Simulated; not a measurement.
**ZrO2: deformation potentials from strained cells**

Wanted: volume and shear deformation potentials of ZrO2, with elastic constants from the same runs. The cell was relaxed beforehand at this level; its volume lies 1.5 % under that of the starting entry.

Main program and level: unnamed code; DFT PBEsol, scalar-relativistic, plane waves, PAW; PAW set soft_1.

**1. Set-up**

It takes space group Pnma (No. 62, orthorhombic). Conventional cell: a = 7.646 Å, b = 3.425 Å, c = 5.394 Å, α = 90.00°, β = 90.00°, γ = 90.00°. Nearest to Zr lie 7 O at 2.06 to 2.23 Å. Nearest to O lie 4 Zr at 2.15 to 2.23 Å. O has 3 Zr at 2.06 to 2.11 Å nearest. Farther neighbours and most contacts between anions are not listed.

As a file:

```cif
data_structure
_symmetry_space_group_name_H-M 'P 1'
_symmetry_Int_Tables_number 1
_cell_length_a 7.6455
_cell_length_b 3.4249
_cell_length_c 5.3940
_cell_angle_alpha 90.000
_cell_angle_beta 90.000
_cell_angle_gamma 90.000
_cell_volume 141.24
loop_
_atom_site_label
_atom_site_type_symbol
_atom_site_fract_x
_atom_site_fract_y
_atom_site_fract_z
_atom_site_occupancy
Zr1 Zr 0.83010 0.25000 0.14328 1
Zr2 Zr 0.33010 0.25000 0.35672 1
Zr3 Zr 0.66990 0.75000 0.64328 1
Zr4 Zr 0.16990 0.75000 0.85672 1
O5 O 0.10995 0.25000 0.10886 1
O6 O 0.35722 0.75000 0.13054 1
O7 O 0.85722 0.75000 0.36946 1
O8 O 0.60995 0.25000 0.39114 1
O9 O 0.39005 0.75000 0.60886 1
O10 O 0.14278 0.25000 0.63054 1
O11 O 0.64278 0.25000 0.86946 1
O12 O 0.89005 0.75000 0.89114 1
```

**2. Tighter thresholds**

The runs that follow take small differences, which need a base closer to rest than an ordinary relaxation gives.

Contents of input.yaml:

```yaml
crystal:
  lattice:
    - [7.6455231533, 0.0, 0.0]
    - [0.0, 3.4249114071, 0.0]
    - [0.0, 0.0, 5.3940367368]
  atoms:
    - { symbol: Zr, position: [0.8301023648, 0.25, 0.1432797525] }
    - { symbol: Zr, position: [0.3301023648, 0.25, 0.3567202475] }
    - { symbol: Zr, position: [0.6698976352, 0.75, 0.6432797525] }
    - { symbol: Zr, position: [0.1698976352, 0.75, 0.8567202475] }
    - { symbol: O, position: [0.1099456552, 0.25, 0.1088551961] }
    - { symbol: O, position: [0.3572212805, 0.75, 0.1305411944] }
    - { symbol: O, position: [0.8572212805, 0.75, 0.3694588056] }
    - { symbol: O, position: [0.6099456552, 0.25, 0.3911448039] }
    - { symbol: O, position: [0.3900543448, 0.75, 0.6088551961] }
    - { symbol: O, position: [0.1427787195, 0.25, 0.6305411944] }
    - { symbol: O, position: [0.6427787195, 0.25, 0.8694588056] }
    - { symbol: O, position: [0.8900543448, 0.75, 0.8911448039] }
kpoints:
  mp_grid: { grid: [4, 6, 4] }
hamiltonian:
  xc: pbesol
  pseudopotentials: { kind: paw, paw: { folder: soft_1 }, xc_functional: pbe }
scf:
  occupations: { method: fixed }
output:
  forces: true
  stress: true
  eigenvalues: true
basis:
  ecutwfc: 600.0
relax:
  adjacent_minimum: "off"
  f_tol: 0.001
  max_steps: 60
  cell: { stress_tol: 0.01 }
```

Run with:

```bash
$ dft run input.yaml --threads 4 --pin off --max-ram 16384MiB --backend cpu --events-out ev --progress --plain --runs-dir out
```

Numbers of over 12 decimals in the logs are rounded to 6 here.

Output:

```text
Engine: dft, aarch64-unknown-linux-gnu
Pseudopotentials: kind: paw
Pseudopotential: Zr, paw, valence charge 12, recommended cutoff 420 eV (normal), soft_1/Zr.paw
Pseudopotential: O, paw, valence charge 6, recommended cutoff 420 eV (normal), soft_1/O.paw
Functional definition: PBEsol
  exchange = pbesol_x
  correlation = pbesol_c
Crystal: 12 atoms, lattice volume = 141.244 Å³
[...]
- { symbol: O, position: [0.109951, 0.250000, 0.108866] }
    - { symbol: O, position: [0.357227, 0.75, 0.130599] }
    - { symbol: O, position: [0.857227, 0.75, 0.369401] }
    - { symbol: O, position: [0.609951, 0.250000, 0.391134] }
    - { symbol: O, position: [0.390049, 0.75, 0.608866] }
    - { symbol: O, position: [0.142773, 0.250000, 0.630599] }
    - { symbol: O, position: [0.642773, 0.250000, 0.869401] }
    - { symbol: O, position: [0.890049, 0.75, 0.891134] }
[key lines of the parts left out:]
SCF converged after 5 iterations
Free energy (F): -21022.986852 eV
Fermi energy:    10.032383 eV
P = ⅓ Tr σ = 0.0004 GPa (0.004 kbar)
```

Run time: 41 s. Hardware: 4 threads of Arm Neoverse V1, shared host; peak memory 0.85 GiB.

Little changed from the start: no atom moved by 0.005 Å and no cell edge by 0.1 %.

A gap read on the k-mesh alone can miss the band edges.

This step gave:

| Quantity | Value |
| --- | --- |
| free energy | -21022.9869 eV |
| pressure | 4.38e-4 GPa |
| energy per atom | -1751.9156 eV |
| volume per atom | 11.77 Å³/atom |
| VBM k | 0, 0.3333, 0 |
| CBM k | 0, 0, 0 |
| gap on the ground-state mesh | 4.179 eV |
| direct gap on the ground-state mesh | 4.322 eV |

**3. Curvature at the band edges**

Central differences along 13 directions give the curvature at each extremum. Two step lengths are used, which the caption names.

Contents of input.yaml:

```yaml
crystal:
  lattice:
    - [7.6453198016, 0.0, 0.0]
    - [0.0, 3.4249518195, 0.0]
    - [0.0, 0.0, 5.3941628254]
  atoms:
    - { symbol: Zr, position: [0.8301156354, 0.25, 0.1432156943] }
    - { symbol: Zr, position: [0.3301156354, 0.25, 0.3567843057] }
    - { symbol: Zr, position: [0.6698843646, 0.75, 0.6432156943] }
    - { symbol: Zr, position: [0.1698843646, 0.75, 0.8567843057] }
    - { symbol: O, position: [0.1099513299, 0.25, 0.1088657414] }
    - { symbol: O, position: [0.3572270639, 0.75, 0.1305985752] }
    - { symbol: O, position: [0.8572270639, 0.75, 0.3694014248] }
    - { symbol: O, position: [0.6099513299, 0.25, 0.3911342586] }
    - { symbol: O, position: [0.3900486701, 0.75, 0.6088657414] }
    - { symbol: O, position: [0.1427729361, 0.25, 0.6305985752] }
    - { symbol: O, position: [0.6427729361, 0.25, 0.8694014248] }
    - { symbol: O, position: [0.8900486701, 0.75, 0.8911342586] }
kpoints:
  mp_grid: { grid: [4, 6, 4] }
hamiltonian:
  xc: pbesol
  pseudopotentials: { kind: paw, paw: { folder: soft_1 }, xc_functional: pbe }
scf:
  occupations: { method: gaussian, width: 0.01 }
  n_extra_bands: 18
output:
  eigenvalues: true
  eigenstates:
    kpoints:
      - [0.0, 0.0, 0.0]
      - [0.009734324, 0.0, 0.0]
      - [0.0, 0.004360784, 0.0]
      - [0.0, 0.0, 0.006868061]
      - [0.006883206, 0.00308354, 0.0]
      - [0.006883206, -0.00308354, 0.0]
      - [0.006883206, 0.0, 0.004856453]
      - [0.006883206, 0.0, -0.004856453]
      [... 204 more points cut here ...]
basis:
  ecutwfc: 600.0
checkpoint:
  read: start.run
  write: ck
  compress: false
  write_wavefunctions: false
  write_every: 100000
```

Output:

```text
Warning: checkpoint.read: basis.xc_grid differs: saved 2, current 1 (points along each axis for each point of the dense box; where the key is left out runs that use forces, runs that use the stress, dielectric runs by a finite field, finite-displacement phonons, runs of phonons.displacement_patterns under a GGA or a meta-GGA, phonons by method: dfpt, dielectric runs by the response, runs on support functions, runs on [...]
[...]
--- Band table (eV; the first three rows and the last of 36) ---
  k-point 0: bands = [... 44 lower, 9.4785, 9.5043, 9.5276, 9.8026, 14.2112, 14.6378, 14.6997, 14.9172, ... 14 higher]
  k-point 1: bands = [... 44 lower, 9.5329, 9.5372, 9.5983, 9.6342, 14.4909, 14.6003, 14.6208, 15.0520, ... 14 higher]
  k-point 2: bands = [... 44 lower, 9.5491, 9.5491, 9.6243, 9.6243, 14.5701, 14.5701, 15.0497, 15.0497, ... 14 higher]
  k-point 35: bands = [... 44 lower, 9.6430, 9.6430, 9.6430, 9.6430, 14.7787, 14.7787, 14.7787, 14.7787, ... 14 higher]
[key lines of the parts left out:]
SCF converged after 2 iterations
Free energy (F): -21022.986922 eV
Fermi energy:    12.121809 eV
```

Elapsed: 55 s, on 4 threads; peak memory 1.7 GiB.

This step gave:

- gap: 4.147 eV
- least direct gap at the extrema: 4.338 eV

Principal masses from central differences at 0.008 and 0.03 1/Å; none where several bands meet, where no mass tensor could be fitted or where the gap at the point is too small for a parabola. Band extrema:

| band | point | k1 | k2 | k3 | valleys in the zone | degeneracy | E - E_VBM (eV) | direct gap there (eV) | m1 (m_e) | m2 (m_e) | m3 (m_e) | DOS mass of one valley (m_e) | conductivity mass (m_e) | non-parabolicity (1/eV) |
| --- | --- | --- | --- | --- | --- | --- | --- | --- | --- | --- | --- | --- | --- | --- |
| conduction | Γ | 0 | 0 | 0 | 1 | 1 | 4.147 | 4.409 | 1.06 | 1.47 | 3.6 | 1.78 | 1.58 | - |
| conduction | (0,0.29,0.41) | 0 | 0.2869 | 0.4089 | 4 | 1 | 4.241 | 4.636 | 1.88 | 5.6 | 27.6 | 6.62 | 4.02 | - |
| valence | Γ-Y 0.78 | 0 | 0.3875 | 0 | 2 | 1 | 0 | 4.338 | 1.27 | 3.22 | 4.48 | 2.64 | 2.27 | - |
| valence | (-0.5,0.23,-0.5) | -0.5 | 0.2256 | -0.5 | 2 | 2 | -0.158 | 4.54 | - | - | - | - | - | - |

The refined gap is 4.147 eV, 31 meV under the value on the ground-state mesh, which misses an extremum.

**4. Strained cell: uniform, +0.5 %**

Uniform scaling of the cell gives the volume potentials and the stiffness against it.

The cell differs from the one that the last finished run ended in (a 7.645 → 7.684 Å, b 3.425 → 3.442 Å, c 5.394 → 5.421 Å).

Contents of input.yaml:

```yaml
crystal:
  lattice:
    - [7.6835464006, 0.0, 0.0]
    - [0.0, 3.4420765786, 0.0]
    - [0.0, 0.0, 5.4211336395]
  atoms:
    - { symbol: Zr, position: [0.8301156354, 0.25, 0.1432156943] }
    - { symbol: Zr, position: [0.3301156354, 0.25, 0.3567843057] }
    - { symbol: Zr, position: [0.6698843646, 0.75, 0.6432156943] }
    - { symbol: Zr, position: [0.1698843646, 0.75, 0.8567843057] }
    - { symbol: O, position: [0.1099513299, 0.25, 0.1088657414] }
    - { symbol: O, position: [0.3572270639, 0.75, 0.1305985752] }
    - { symbol: O, position: [0.8572270639, 0.75, 0.3694014248] }
    - { symbol: O, position: [0.6099513299, 0.25, 0.3911342586] }
    - { symbol: O, position: [0.3900486701, 0.75, 0.6088657414] }
    - { symbol: O, position: [0.1427729361, 0.25, 0.6305985752] }
    - { symbol: O, position: [0.6427729361, 0.25, 0.8694014248] }
    - { symbol: O, position: [0.8900486701, 0.75, 0.8911342586] }
kpoints:
  mp_grid: { grid: [2, 4, 4] }
hamiltonian:
  xc: pbesol
  pseudopotentials: { kind: paw, paw: { folder: soft_1 }, xc_functional: pbe }
scf:
  occupations: { method: gaussian, width: 0.01 }
  n_extra_bands: 11
output:
  forces: true
  stress: true
  eigenvalues: true
  eigenstates:
    kpoints:
      - [0.0, 0.0, 0.0]
      - [0.0, -0.286931591, -0.408910134]
      - [0.0, -0.286931591, 0.408910134]
      - [0.0, -0.387545732, 0.0]
  write_potential: true
  volumetric_format: npy
basis:
  ecutwfc: 600.0
relax:
  adjacent_minimum: "off"
  f_tol: 0.002
  max_steps: 30
```

Output:

```text
[...]
- { symbol: O, position: [0.109267, 0.250000, 0.110357] }
    - { symbol: O, position: [0.354901, 0.750000, 0.133973] }
    - { symbol: O, position: [0.854901, 0.750000, 0.366027] }
    - { symbol: O, position: [0.609267, 0.250000, 0.389643] }
    - { symbol: O, position: [0.390733, 0.750000, 0.610357] }
    - { symbol: O, position: [0.145099, 0.250000, 0.633973] }
    - { symbol: O, position: [0.645099, 0.250000, 0.866027] }
    - { symbol: O, position: [0.890733, 0.750000, 0.889643] }
[key lines of the parts left out:]
SCF converged after 5 iterations
Free energy (F): -21022.967184 eV
Fermi energy:    11.851146 eV
P = ⅓ Tr σ = -2.3699 GPa (-23.699 kbar)
```

It took 32 s on 4 threads; peak memory 0.73 GiB; 2.1 min of CPU time.

Step by step:

| step | energy less that of the first step (eV) | largest force component (eV/Å) |
| --- | --- | --- |
| 1 | 0.0000 | 0.1470 |
| 2 | -0.0057 | 0.0674 |
| 3 | -0.0064 | 0.0224 |
| 4 | -0.0066 | 0.0069 |
| 5 | -0.0066 | 0.0048 |
| 6 | -0.0066 | 0.0006 |

Forces are held to the 8 operations that the run works with; a distortion that breaks them can't arise in this run.

The atoms that moved most (Å):

| atom | dx | dy | dz | length |
| --- | --- | --- | --- | --- |
| O7 | -0.018 | 0.000 | -0.018 | 0.026 |
| O10 | 0.018 | 0.000 | 0.018 | 0.026 |
| O6 | -0.018 | 0.000 | 0.018 | 0.026 |
| O11 | 0.018 | 0.000 | -0.018 | 0.026 |
| Zr2 | -0.002 | 0.000 | 0.012 | 0.012 |
| Zr3 | 0.002 | 0.000 | -0.012 | 0.012 |
| Zr1 | -0.002 | 0.000 | -0.012 | 0.012 |
| Zr4 | 0.002 | 0.000 | 0.012 | 0.012 |

The relaxed structure:

```cif
data_structure
_symmetry_space_group_name_H-M 'P 1'
_symmetry_Int_Tables_number 1
_cell_length_a 7.6835
_cell_length_b 3.4421
_cell_length_c 5.4211
_cell_angle_alpha 90.000
_cell_angle_beta 90.000
_cell_angle_gamma 90.000
_cell_volume 143.37
loop_
_atom_site_label
_atom_site_type_symbol
_atom_site_fract_x
_atom_site_fract_y
_atom_site_fract_z
_atom_site_occupancy
Zr1 Zr 0.82986 0.25000 0.14102 1
Zr2 Zr 0.32986 0.25000 0.35898 1
Zr3 Zr 0.67014 0.75000 0.64102 1
Zr4 Zr 0.17014 0.75000 0.85898 1
O5 O 0.10927 0.25000 0.11036 1
O6 O 0.35490 0.75000 0.13397 1
O7 O 0.85490 0.75000 0.36603 1
O8 O 0.60927 0.25000 0.38964 1
O9 O 0.39073 0.75000 0.61036 1
O10 O 0.14510 0.25000 0.63397 1
O11 O 0.64510 0.25000 0.86603 1
O12 O 0.89073 0.75000 0.88964 1
```

From the run's Fermi level; bands 1 to 48 are filled. Levels at the listed points:

| k1 | k2 | k3 | band 46 (eV) | band 47 (eV) | band 48 (eV) | band 49 (eV) | band 50 (eV) | band 51 (eV) |
| --- | --- | --- | --- | --- | --- | --- | --- | --- |
| 0 | 0 | 0 | -2.57 | -2.546 | -2.288 | 2.099 | 2.548 | 2.603 |
| 0 | -0.2869 | -0.4089 | -2.653 | -2.469 | -2.388 | 2.198 | 2.23 | 2.67 |
| 0 | -0.2869 | 0.4089 | -2.653 | -2.469 | -2.388 | 2.198 | 2.23 | 2.67 |
| 0 | -0.3875 | 0 | -2.387 | -2.291 | -2.018 | 2.309 | 2.56 | 2.875 |

The pressure is -2.37 GPa.

**5. Strained cell: uniform, -0.5 %**

The same strain reversed: the difference of the two runs gives the linear term.

The cell differs from the one that the last finished run ended in (a 7.684 → 7.607 Å, b 3.442 → 3.408 Å, c 5.421 → 5.367 Å).

Changes to input.yaml since step 4:

```diff
@@ -2,5 +2,5 @@
   lattice:
-    - [7.6835464006, 0.0, 0.0]
-    - [0.0, 3.4420765786, 0.0]
-    - [0.0, 0.0, 5.4211336395]
+    - [7.6070932026, 0.0, 0.0]
+    - [0.0, 3.4078270604, 0.0]
+    - [0.0, 0.0, 5.3671920113]
   atoms:
```

Output:

```text
[...]
Crystal: 12 atoms, lattice volume = 139.137 Å³
Basis set: ecut = 600 eV, 4631 PW (Γ), exchange–correlation on 128×60×90 points (8 copies of the dense FFT grid, shifted against one another)
Bands: 59, of which v1, the nominal top of the filled ones, is band 48 counted from 1 (47 counted from 0)
Symmetry: 8 space group operations
[...]
- { symbol: O, position: [0.110585, 0.25, 0.107234] }
    - { symbol: O, position: [0.359479, 0.75, 0.127165] }
    - { symbol: O, position: [0.859479, 0.75, 0.372835] }
    - { symbol: O, position: [0.610585, 0.25, 0.392766] }
    - { symbol: O, position: [0.389415, 0.75, 0.607234] }
    - { symbol: O, position: [0.140521, 0.25, 0.627165] }
    - { symbol: O, position: [0.640521, 0.25, 0.872835] }
    - { symbol: O, position: [0.889415, 0.75, 0.892766] }
[key lines of the parts left out:]
SCF converged after 4 iterations
Free energy (F): -21022.966268 eV
Fermi energy:    12.326445 eV
P = ⅓ Tr σ = 2.5765 GPa (25.765 kbar)
```

Elapsed: 33 s, on 4 threads; peak memory 0.69 GiB; 2.1 min of CPU time.

Step by step:

| step | energy less that of the first step (eV) | largest force component (eV/Å) |
| --- | --- | --- |
| 1 | 0.0000 | 0.1529 |
| 2 | -0.0059 | 0.0683 |
| 3 | -0.0066 | 0.0198 |
| 4 | -0.0068 | 0.0045 |
| 5 | -0.0068 | 0.0021 |
| 6 | -0.0068 | 0.0001 |

The run keeps the 8 symmetry operations that it works with, so distortions that break them were not tested.

The atoms that moved most (Å):

| atom | dx | dy | dz | length |
| --- | --- | --- | --- | --- |
| O10 | -0.017 | 0.000 | -0.018 | 0.025 |
| O6 | 0.017 | 0.000 | -0.018 | 0.025 |
| O11 | -0.017 | 0.000 | 0.018 | 0.025 |
| O7 | 0.017 | 0.000 | 0.018 | 0.025 |
| Zr3 | -0.002 | 0.000 | 0.012 | 0.012 |
| Zr2 | 0.002 | 0.000 | -0.012 | 0.012 |
| Zr4 | -0.002 | 0.000 | -0.012 | 0.012 |
| Zr1 | 0.002 | 0.000 | 0.012 | 0.012 |

The relaxed structure:

```xyz
12
Lattice="7.6071 0.0000 0.0000 0.0000 3.4078 0.0000 0.0000 0.0000 5.3672" Properties=species:S:1:pos:R:3 pbc="T T T"
Zr    6.3168    0.8520    0.7805
Zr    2.5132    0.8520    1.9031
Zr    5.0939    2.5559    3.4641
Zr    1.2903    2.5559    4.5867
O     0.8412    0.8520    0.5755
O     2.7346    2.5559    0.6825
O     6.5381    2.5559    2.0011
O     4.6448    0.8520    2.1080
O     2.9623    2.5559    3.2591
O     1.0690    0.8520    3.3661
O     4.8725    0.8520    4.6847
O     6.7659    2.5559    4.7916
```

From the run's Fermi level; bands 1 to 48 are filled. Levels at the listed points:

| k1 | k2 | k3 | band 46 (eV) | band 47 (eV) | band 48 (eV) | band 49 (eV) | band 50 (eV) | band 51 (eV) |
| --- | --- | --- | --- | --- | --- | --- | --- | --- |
| 0 | 0 | 0 | -2.58 | -2.571 | -2.276 | 2.152 | 2.556 | 2.623 |
| 0 | -0.2869 | -0.4089 | -2.662 | -2.519 | -2.444 | 2.238 | 2.301 | 2.712 |
| 0 | -0.2869 | 0.4089 | -2.662 | -2.519 | -2.444 | 2.238 | 2.301 | 2.712 |
| 0 | -0.3875 | 0 | -2.371 | -2.352 | -2.027 | 2.323 | 2.579 | 2.964 |

The pressure is 2.58 GPa.

From the first step to the last the energy fell by 0.007 eV, and the largest move was 0.025 Å (O10 and 3 other atoms alike).

**6. Strained cell: along x, +0.5 %**

A stretch along x gives the potentials and stresses for that axis.

The cell differs from the one that the last finished run ended in (a 7.607 → 7.684 Å, b 3.408 → 3.425 Å, c 5.367 → 5.394 Å).

Changes to input.yaml since step 5:

```diff
@@ -2,5 +2,5 @@
   lattice:
-    - [7.6070932026, 0.0, 0.0]
-    - [0.0, 3.4078270604, 0.0]
-    - [0.0, 0.0, 5.3671920113]
+    - [7.6835464006, 0.0, 0.0]
+    - [0.0, 3.4249518195, 0.0]
+    - [0.0, 0.0, 5.3941628254]
   atoms:
```

Output:

```text
[...]
Crystal: 12 atoms, lattice volume = 141.952 Å³
Basis set: ecut = 600 eV, 4771 PW (Γ), exchange–correlation on 128×60×90 points (8 copies of the dense FFT grid, shifted against one another)
Bands: 59, of which v1, the nominal top of the filled ones, is band 48 counted from 1 (47 counted from 0)
Symmetry: 8 space group operations
[...]
- { symbol: O, position: [0.109661, 0.25, 0.109474] }
    - { symbol: O, position: [0.356302, 0.75, 0.130758] }
    - { symbol: O, position: [0.856302, 0.75, 0.369242] }
    - { symbol: O, position: [0.609661, 0.25, 0.390526] }
    - { symbol: O, position: [0.390339, 0.75, 0.609474] }
    - { symbol: O, position: [0.143698, 0.25, 0.630758] }
    - { symbol: O, position: [0.643698, 0.25, 0.869242] }
    - { symbol: O, position: [0.890339, 0.75, 0.890526] }
[key lines of the parts left out:]
SCF converged after 5 iterations
Free energy (F): -21022.980147 eV
Fermi energy:    12.002890 eV
P = ⅓ Tr σ = -0.8158 GPa (-8.158 kbar)
```

The job ended after 22 s (4 threads; peak memory 0.7 GiB; 84 s of CPU time).

Relaxation path:

| step | energy less that of the first step (eV) | largest force component (eV/Å) |
| --- | --- | --- |
| 1 | 0.0000 | 0.0622 |
| 2 | -0.0007 | 0.0573 |
| 3 | -0.0011 | 0.0093 |
| 4 | -0.0011 | 0.0011 |

Forces are held to the 8 operations that the run works with; a distortion that breaks them can't arise in this run.

The relaxed structure:

```
Zr O
1.0
     7.68355    0.00000    0.00000
     0.00000    3.42495    0.00000
     0.00000    0.00000    5.39416
Zr O
4 8
Direct
  0.83041 0.25000 0.14288
  0.33041 0.25000 0.35712
  0.66959 0.75000 0.64288
  0.16959 0.75000 0.85712
  0.10966 0.25000 0.10947
  0.35630 0.75000 0.13076
  0.85630 0.75000 0.36924
  0.60966 0.25000 0.39053
  0.39034 0.75000 0.60947
  0.14370 0.25000 0.63076
  0.64370 0.25000 0.86924
  0.89034 0.75000 0.89053
```

From the run's Fermi level; bands 1 to 48 are filled. Levels at the listed points:

| k1 | k2 | k3 | band 46 (eV) | band 47 (eV) | band 48 (eV) | band 49 (eV) | band 50 (eV) | band 51 (eV) |
| --- | --- | --- | --- | --- | --- | --- | --- | --- |
| 0 | 0 | 0 | -2.568 | -2.534 | -2.271 | 2.117 | 2.544 | 2.601 |
| 0 | -0.2869 | -0.4089 | -2.657 | -2.491 | -2.413 | 2.217 | 2.261 | 2.68 |
| 0 | -0.2869 | 0.4089 | -2.657 | -2.491 | -2.413 | 2.217 | 2.261 | 2.68 |
| 0 | -0.3875 | 0 | -2.371 | -2.323 | -2.016 | 2.322 | 2.558 | 2.918 |

[end of part 1 of 2]

[Launcher and loader lines and one remark on files are left out of these logs.]

[Logs are printed without paths, hosts, clocks, repeated set-up lines and the standing remarks that a program may print on its own settings, such as how far it seeks lower states.]

[Hosts, paths, dates, database ids (printed as entryN), source tags and the programs' standing remarks are cut or masked in the printed files.]
